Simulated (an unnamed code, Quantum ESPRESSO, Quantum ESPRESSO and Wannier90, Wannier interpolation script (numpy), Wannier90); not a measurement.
# Spin Hall response of TiAu

Aim: the intrinsic spin Hall conductivity of TiAu and its change with filling.

Main program and level: Quantum ESPRESSO and Wannier90; PBE, plane waves, spinors with spin–orbit coupling; Wannier interpolation.

Report form: the programs' logs are mostly left out.

**1. The structure**

The structure is tetragonal, space group P4/nmm (No. 129). Conventional cell: a = 3.322 Å, b = 3.322 Å, c = 6.103 Å, α = 90.00°, β = 90.00°, γ = 90.00°. Ti has 5 Au at 2.72 to 3.03 Å and 4 Ti at 2.87 Å nearest. Au has 5 Ti at 2.72 to 3.03 Å and 4 Au at 2.90 Å nearest. Farther neighbours are not listed.

As a file:

```cif
data_structure
_symmetry_space_group_name_H-M 'P 1'
_symmetry_Int_Tables_number 1
_cell_length_a 3.3223
_cell_length_b 3.3223
_cell_length_c 6.1029
_cell_angle_alpha 90.000
_cell_angle_beta 90.000
_cell_angle_gamma 90.000
_cell_volume 67.36
loop_
_atom_site_label
_atom_site_type_symbol
_atom_site_fract_x
_atom_site_fract_y
_atom_site_fract_z
_atom_site_occupancy
Ti1 Ti 0.00000 0.50000 0.86450 1
Ti2 Ti 0.50000 0.00000 0.13550 1
Au3 Au 0.00000 0.50000 0.36034 1
Au4 Au 0.50000 0.00000 0.63966 1
```

The cell is taken from the Materials Project. The cell comes from a database of computed structures and need not be a phase that has been made.

**2. The state with spin–orbit coupling**

A spin Hall current needs spin–orbit coupling here, so the states are spinors from the start. The run fixes the density and the energy scale for the windows of the Wannier step.

scf.in

```
&control
  calculation = 'scf', prefix = 'w', outdir = './tmp', pseudo_dir = './pseudo'
/
&system
  ibrav = 0, nat = 4, ntyp = 2
  ecutwfc = 63
  occupations = 'smearing', smearing = 'fd', degauss = 0.003675
  nbnd = 107
  noncolin = .true., lspinorb = .true.
/
&electrons
  conv_thr = 1e-09, mixing_beta = 0.4, mixing_mode = 'plain', electron_maxstep = 100
/
CELL_PARAMETERS angstrom
 3.32226218 0.00000000 0.00000000
 0.00000000 3.32226218 0.00000000
 0.00000000 0.00000000 6.10292196
ATOMIC_SPECIES
 Ti 1.0 Ti.upf
 Au 1.0 Au.upf
ATOMIC_POSITIONS crystal
 Ti 0.00000000 0.50000000 0.86449885
 Ti 0.50000000 0.00000000 0.13550115
 Au 0.00000000 0.50000000 0.36034485
 Au 0.50000000 0.00000000 0.63965515
K_POINTS automatic
 5 5 3 0 0 0
```

Run with:

```console
> OMP_NUM_THREADS=1 mpirun -n 4 pw.x -nk 4 -in scf.in > scf.out
```

Elapsed: 51 s, on 4 MPI ranks of Arm Neoverse V1, shared host; 3.4 min of CPU time.

Numbers from this step:

```yaml
fermi_energy: 17.61 eV
```

The run, held to time reversal, converged; its Fermi energy lies at 17.61 eV on this program's zero.

**3. States along a path**

A path that lies mostly off the mesh serves as the test of the interpolation.

bands.in

```
&control
  calculation = 'bands', prefix = 'w', outdir = './tmp', pseudo_dir = './pseudo', verbosity = 'low'
/
&system
  ibrav = 0, nat = 4, ntyp = 2
  ecutwfc = 63
  occupations = 'smearing', smearing = 'fd', degauss = 0.003675
  nbnd = 107
  noncolin = .true., lspinorb = .true.
/
&electrons
  conv_thr = 1e-09, mixing_beta = 0.4, mixing_mode = 'plain', electron_maxstep = 100, diago_full_acc = .true.
/
CELL_PARAMETERS angstrom
 3.32226218 0.00000000 0.00000000
 0.00000000 3.32226218 0.00000000
 0.00000000 0.00000000 6.10292196
ATOMIC_SPECIES
 Ti 1.0 Ti.upf
 Au 1.0 Au.upf
ATOMIC_POSITIONS crystal
 Ti 0.00000000 0.50000000 0.86449885
 Ti 0.50000000 0.00000000 0.13550115
 Au 0.00000000 0.50000000 0.36034485
 Au 0.50000000 0.00000000 0.63965515
K_POINTS crystal_b
6
 0.00000000 0.00000000 0.00000000 10
 0.00000000 0.50000000 0.00000000 10
 0.50000000 0.50000000 0.00000000 10
 0.00000000 0.00000000 0.00000000 10
 0.00000000 0.00000000 0.50000000 10
 0.00000000 0.50000000 0.50000000 10
```

Run with:

```console
> OMP_NUM_THREADS=1 mpirun -n 4 pw.x -nk 4 -in bands.in > bands.out
```

Run time: 2.7 min. Hardware: 4 MPI ranks; 11 min of CPU time.

**4. States on the Wannier mesh**

This interface needs every point of a uniform mesh, without symmetry, and many empty states for the outer window.

nscf.in

```
&control
  calculation = 'nscf', prefix = 'w', outdir = './tmp', pseudo_dir = './pseudo', verbosity = 'low'
/
&system
  ibrav = 0, nat = 4, ntyp = 2
  ecutwfc = 63
  occupations = 'smearing', smearing = 'fd', degauss = 0.003675
  nbnd = 178
  noncolin = .true., lspinorb = .true.
  nosym = .true., noinv = .true.
/
&electrons
  conv_thr = 1e-09, mixing_beta = 0.4, mixing_mode = 'plain', electron_maxstep = 100, diago_full_acc = .true.
/
CELL_PARAMETERS angstrom
 3.32226218 0.00000000 0.00000000
 0.00000000 3.32226218 0.00000000
 0.00000000 0.00000000 6.10292196
ATOMIC_SPECIES
 Ti 1.0 Ti.upf
 Au 1.0 Au.upf
ATOMIC_POSITIONS crystal
 Ti 0.00000000 0.50000000 0.86449885
 Ti 0.50000000 0.00000000 0.13550115
 Au 0.00000000 0.50000000 0.36034485
 Au 0.50000000 0.00000000 0.63965515
K_POINTS crystal
48
 0.0000000000 0.0000000000 0.0000000000 0.02083333
 0.0000000000 0.0000000000 0.3333333333 0.02083333
 0.0000000000 0.0000000000 0.6666666667 0.02083333
 ... (the rest of the uniform mesh)
```

Run with:

```console
> OMP_NUM_THREADS=1 mpirun -n 4 pw.x -nk 4 -in nscf.in > nscf.out
```

It took 5.5 min on 4 MPI ranks.

**5. The interface to Wannier90**

Overlaps between neighbouring points give spreads and the position operator; the spin matrices serve the spin current.

pw2wan.in

```
&inputpp
  outdir = './tmp', prefix = 'w', seedname = 'w'
  write_mmn = .true., write_amn = .true., write_spn = .true., spn_formatted = .true.
/
```

Run with:

```console
> OMP_NUM_THREADS=1 mpirun -n 4 pw2wannier90.x -in pw2wan.in > pw2wannier90.out
```

Run time: 57 s. Hardware: 4 MPI ranks; 3.8 min of CPU time.

**6. Wannier90**

The subspace is chosen for smoothness across the zone with the frozen states kept; with no localisation steps the functions are the projections of the trial orbitals on that subspace.

w.win

```
num_wann = 72
num_bands = 146
exclude_bands = 1-32
dis_win_max = 57.32
dis_froz_max = 19.61
dis_num_iter = 40
dis_conv_tol = 1e-7
dis_mix_ratio = 0.8
num_iter = 0
conv_tol = 1e-6
conv_window = 4
num_print_cycles = 50
guiding_centres = true
spinors = true
spn_formatted = true
write_u_matrices = true
begin projections
f=0.000000,0.500000,0.864499:s;p;d
f=0.500000,0.000000,0.135501:s;p;d
f=0.000000,0.500000,0.360345:s;p;d
f=0.500000,0.000000,0.639655:s;p;d
end projections
begin unit_cell_cart
ang
 3.32226218 0.00000000 0.00000000
 0.00000000 3.32226218 0.00000000
 0.00000000 0.00000000 6.10292196
end unit_cell_cart
begin atoms_frac
Ti 0.00000000 0.50000000 0.86449885
Ti 0.50000000 0.00000000 0.13550115
Au 0.00000000 0.50000000 0.36034485
Au 0.50000000 0.00000000 0.63965515
end atoms_frac
mp_grid = 4 4 3
begin kpoints
 0.0000000000 0.0000000000 0.0000000000
 0.0000000000 0.0000000000 0.3333333333
 0.0000000000 0.0000000000 0.6666666667
 ... (the rest of the uniform mesh)
end kpoints
```

Run with:

```console
> OMP_NUM_THREADS=1 mpirun -n 4 wannier90.x w > wannier90.out
```

Wannier90's subspace iteration was stopped at its cap, which is common practice; the check of the interpolation is the first test of the model.

Numbers from this step:

- gauge-invariant spread: 55.53 Å²
- diagonal spread: 0.006225 Å²
- off-diagonal spread: 40.43 Å²
- total spread: 95.97 Å²

**7. Check of the interpolation**

Before any sum the model is held against the path.

w.win

```
(the same file with)
geninterp = true
```

Run with:

```console
> OMP_NUM_THREADS=1 postw90.x w > geninterp.out
```

Wannier model against the run's bands. Electronic bands along the path, in eV, zero at the Fermi level; # counts the bands kept:

| point | #21 | #22 | #23 | #24 | #25 | #26 | #27 | #28 |
| --- | --- | --- | --- | --- | --- | --- | --- | --- |
| Γ | -0.86 | -0.86 | 0.50 | 0.50 | 0.57 | 0.57 | 1.34 | 1.34 |
| halfway | -0.73 | -0.73 | 0.67 | 0.67 | 0.87 | 0.87 | 0.96 | 0.96 |
| X | -0.81 | -0.81 | 0.18 | 0.18 | 0.18 | 0.18 | 0.64 | 0.64 |
| halfway | -0.69 | -0.69 | -0.54 | -0.54 | -0.39 | -0.39 | 1.21 | 1.21 |
| M | -1.22 | -1.22 | -0.22 | -0.22 | -0.22 | -0.22 | 1.73 | 1.73 |
| halfway | -0.70 | -0.70 | -0.07 | -0.07 | 0.54 | 0.54 | 0.71 | 0.71 |
| Γ | -0.86 | -0.86 | 0.50 | 0.50 | 0.57 | 0.57 | 1.34 | 1.34 |
| halfway | -0.76 | -0.76 | 0.56 | 0.56 | 0.63 | 0.63 | 1.36 | 1.36 |
| Z | -0.65 | -0.65 | 0.67 | 0.67 | 0.71 | 0.71 | 1.31 | 1.31 |
| halfway | -0.64 | -0.64 | -0.30 | -0.30 | 0.52 | 0.52 | 0.81 | 0.81 |
| R | -1.70 | -1.70 | 0.23 | 0.23 | 0.23 | 0.23 | 0.75 | 0.75 |

The same for DFT:

| point | #21 | #22 | #23 | #24 | #25 | #26 | #27 | #28 |
| --- | --- | --- | --- | --- | --- | --- | --- | --- |
| Γ | -0.86 | -0.86 | 0.50 | 0.50 | 0.57 | 0.57 | 1.34 | 1.34 |
| X | -0.81 | -0.81 | 0.18 | 0.18 | 0.18 | 0.18 | 0.64 | 0.64 |
| M | -1.22 | -1.22 | -0.22 | -0.22 | -0.22 | -0.22 | 1.73 | 1.73 |
| Γ | -0.86 | -0.86 | 0.50 | 0.50 | 0.57 | 0.57 | 1.34 | 1.34 |
| Z | -0.65 | -0.65 | 0.67 | 0.67 | 0.71 | 0.71 | 1.31 | 1.31 |
| R | -1.69 | -1.69 | 0.23 | 0.23 | 0.23 | 0.23 | 0.75 | 0.75 |

Numbers from this step:

```
miss along the path near the Fermi energy, r.m.s.  : 0.0098 eV
miss along the path near the Fermi energy, largest : 0.0619 eV
```

**8. Berry-phase sums**

The spin Berry curvature peaks sharply where spin–orbit coupling splits states near the Fermi energy, so the sum is repeated on finer meshes, and a temperature smooths the occupation step.

A script takes Wannier90's subspace and gauge as they are, with no iterations of its own, and reads the exact spin matrices. Pairs of states closer than 0.02 eV are damped in the spin and orbital sums (the key broadening serves the optics alone). Meshes are rounded to multiples of the Wannier mesh, and the results are averaged over the point group, which imposes its zeros and equalities. The key l_leaves_out drops the listed p shells from the orbital operator. 

berry.in

```
seed = w
model = wannier90
reduce_mesh = true
fermi_energy = 17.60576
temperature = 300
threads = 4
electrons = 30
meshes = 16 16 12  32 32 24  48 48 36
outer_window = 8.61 57.32
frozen_window = 8.61 19.61
l_leaves_out = 2 5 8 11  # p shells of the metals
broadening = 0.1
```

Run with:

```console
> python berry.py berry.in
```

The job ended after 82 s (4 threads; peak memory 0.94 GiB).

The model follows the run's bands within 1.5 eV of the Fermi energy to 9.8 meV r.m.s. and 62 meV at worst, inside the 50 and 400 meV that were set as limits.

On the meshes from coarse to fine the spin Hall component z:xy at 300 K reads 286, 289 and 288 (hbar/e) S/cm. The last step changes it by under 1 %, so at the Fermi energy the sum has settled for this model.

T = 300 K, mesh [48, 48, 36]. Table of spin Hall conductivity by shift of the Fermi energy, zero at the neutral filling; values in (hbar/e) S/cm:

| shift of the Fermi energy (eV) | z:xy | x:yz | y:zx |
| --- | --- | --- | --- |
| -1.50 | -33.8 | 175 | 209 |
| -1.40 | 69.7 | 206 | 159 |
| -1.35 | 173 | 221 | 121 |
| -1.25 | 255 | 241 | 167 |
| -1.20 | 254 | 247 | 206 |
| -1.10 | 209 | 276 | 282 |
| -1.00 | 163 | 349 | 391 |
| -0.95 | 143 | 387 | 446 |
| -0.85 | 145 | 272 | 337 |
| -0.75 | 200 | -86.2 | -20.9 |
| -0.70 | 202 | -142 | -61.8 |
| -0.60 | 359 | -155 | -178 |
| -0.55 | 433 | -125 | -201 |
| -0.45 | 445 | 22.8 | -88.4 |
| -0.35 | 397 | 71.6 | -48.8 |
| -0.30 | 372 | 79.7 | -34.6 |
| -0.20 | 321 | 85.9 | 29 |
| -0.10 | 297 | 83.2 | 48.3 |
| -0.05 | 292 | 77.7 | 48.9 |
| 0.00 | 288 | 67 | 46.2 |
| 0.05 | 284 | 48.6 | 40.3 |
| 0.10 | 271 | 21.5 | 31.8 |
| 0.20 | 231 | 12.9 | 48.8 |
| 0.30 | 266 | 60.4 | 94.6 |
| 0.35 | 289 | 75.7 | 109 |
| 0.45 | 336 | 94.1 | 131 |
| 0.55 | 370 | 126 | 169 |
| 0.60 | 461 | 126 | 172 |
| 0.70 | 351 | 53.5 | 100 |
| 0.75 | 354 | 120 | 123 |
| 0.85 | 536 | 366 | 274 |
| 0.95 | 276 | 253 | 181 |
| 1.00 | 179 | 156 | 47.5 |
| 1.10 | 128 | 137 | -40.3 |
| 1.20 | 93.2 | 173 | -21.7 |
| 1.25 | 54.5 | 189 | -9.9 |
| 1.35 | -110 | 214 | 3.7 |
| 1.40 | -157 | 224 | 5.5 |
| 1.50 | -102 | 261 | 14.3 |

Lorentzian half width 0.1 eV; sound only where both levels lie in the frozen window. Interband conductivity against photon energy:

| photon energy (eV) | Re xx = Re yy (S/cm) | Re zz (S/cm) |
| --- | --- | --- |
| 0.000 | 1409 | 740 |
| 0.200 | 961 | 991 |
| 0.400 | 1242 | 1378 |
| 0.600 | 2601 | 3030 |
| 0.800 | 4096 | 3960 |
| 1.000 | 4832 | 3895 |
| 1.200 | 5253 | 3965 |
| 1.400 | 6428 | 4040 |
| 1.600 | 6390 | 4929 |
| 1.800 | 6229 | 6597 |
| 2.000 | 6376 | 8039 |
| 2.200 | 5744 | 7555 |
| 2.400 | 4862 | 7057 |
| 2.600 | 5104 | 7341 |
| 2.800 | 5740 | 7020 |
| 3.000 | 6007 | 6699 |
| 3.200 | 6661 | 6249 |
| 3.400 | 6360 | 5377 |
| 3.600 | 5903 | 5204 |
| 3.800 | 5724 | 5305 |
| 4.000 | 5681 | 5781 |
| 4.200 | 6055 | 5737 |
| 4.400 | 6982 | 5579 |
| 4.600 | 7587 | 5947 |
| 4.800 | 7793 | 6744 |
| 5.000 | 8094 | 6873 |
| 5.200 | 9095 | 6956 |
| 5.400 | 8946 | 7360 |
| 5.600 | 6954 | 7665 |
| 5.800 | 5675 | 6512 |
| 6.000 | 4616 | 5369 |

**9. Spin Hall conductivity by postw90**

postw90 gives one component by its own formula, as a check of size and sign.

w.win

```
(the same file with)
berry = true
berry_task = shc
shc_method = qiao
berry_kmesh = 12 12 9
shc_alpha = 2
shc_beta = 3
shc_gamma = 1
kubo_adpt_smr = false
kubo_smr_fixed_en_width = 0.02
fermi_energy_min = 16.6058
fermi_energy_max = 18.6058
fermi_energy_step = 0.1
```

Run with:

```console
> OMP_NUM_THREADS=1 mpirun -n 4 postw90.x w > shc.out
```

T = 0 K, mesh [12, 12, 9]. The spin Hall conductivity, x:yz by shift of the Fermi energy, zero at the Fermi energy typed for the model:

| shift of the Fermi energy (eV) | spin Hall conductivity, x:yz ((hbar/e) S/cm) |
| --- | --- |
| -1.000 | 357 |
| -0.900 | 294 |
| -0.800 | 258 |
| -0.700 | -702 |
| -0.600 | -66.8 |
| -0.500 | -72.1 |
| -0.400 | -0.4 |
| -0.300 | 49.4 |
| -0.200 | 10.6 |
| -0.100 | 1.9 |
| 0.000 | 39.2 |
| 0.100 | 17.5 |
| 0.200 | -28 |
| 0.300 | 38.7 |
| 0.400 | 47.5 |
| 0.500 | 108 |
| 0.600 | 686 |
| 0.700 | 355 |
| 0.800 | 103 |
| 0.900 | 570 |
| 1.000 | -22.5 |

The scan is centred on the Fermi energy typed for the model. At zero temperature and on this coarse mesh it is a rough check: at zero shift it gives 39.2, and the dense sum at 300 K gave 67 for this component.

**10. A check by hand**

The volume an atom is 16.84 Å³, and its cube root, d = 2.56 Å, serves as a length scale. One conductance quantum over that length gives (e²/h)/d = 3.874×10⁻⁵ S / 2.56×10⁻⁸ cm = 1513 S/cm. The computed 288 (ħ/e) × S/cm is 0.19 of that. For a sample with a resistivity of 50 μΩ cm (σ = 2×10⁴ S/cm, a value assumed for the example) the spin Hall angle, θ = (2e/ħ) σ_s/σ, would be 2 × 288/20000 = 2.9 %; authors who leave out the factor 2 quote half of that.

**11. Outcome**

| Item | Value |
| --- | --- |
| spin Hall conductivity z:xy (spin:current,field) at 300 K | 288 (hbar/e) S/cm |
| orbital Hall conductivity z:xy at 300 K, atom-centred L of d and f shells and p of p-block atoms | 2580 (hbar/e) S/cm |
| Wannier functions | 72, miss along the path 9.8 meV r.m.s. near the Fermi energy |

**Reading.** The spin Hall conductivity z:xy is 288 (hbar/e) S/cm. Within ±1.0 eV this spin Hall component is largest in size, about 536, with the Fermi energy shifted by 0.85 eV; away from zero shift the mesh wasn't checked. Along the transition series the intrinsic spin Hall conductivity tends to be negative up to about seven s and d electrons an atom and positive beyond, following the sign of L·S. This crystal has 7.5, near the change of sign. Only the intrinsic part is computed; wherever there are carriers, scattering adds side-jump and skew parts of either sign. The cell comes from a database of computed structures and need not be a phase that has been made.

[Logs and program files are shortened in this print: banners, set-up blocks, solver, clock and traceback lines can be left out without a mark of their own.]

[Logs are printed without paths, hosts, clocks, repeated set-up lines and the standing remarks that a program may print on its own settings, such as how far it seeks lower states.]

[Hosts, paths, dates, database ids (printed as entryN), source tags and the programs' standing remarks are cut or masked in the printed files.]

[Where a cell is said to come from a database of computed structures, the database is the Materials Project.]

[Lattice constants of own cells that a recipe calls measured were typed without a cited source.]

[This study's Quantum ESPRESSO runs used version 7.5.]
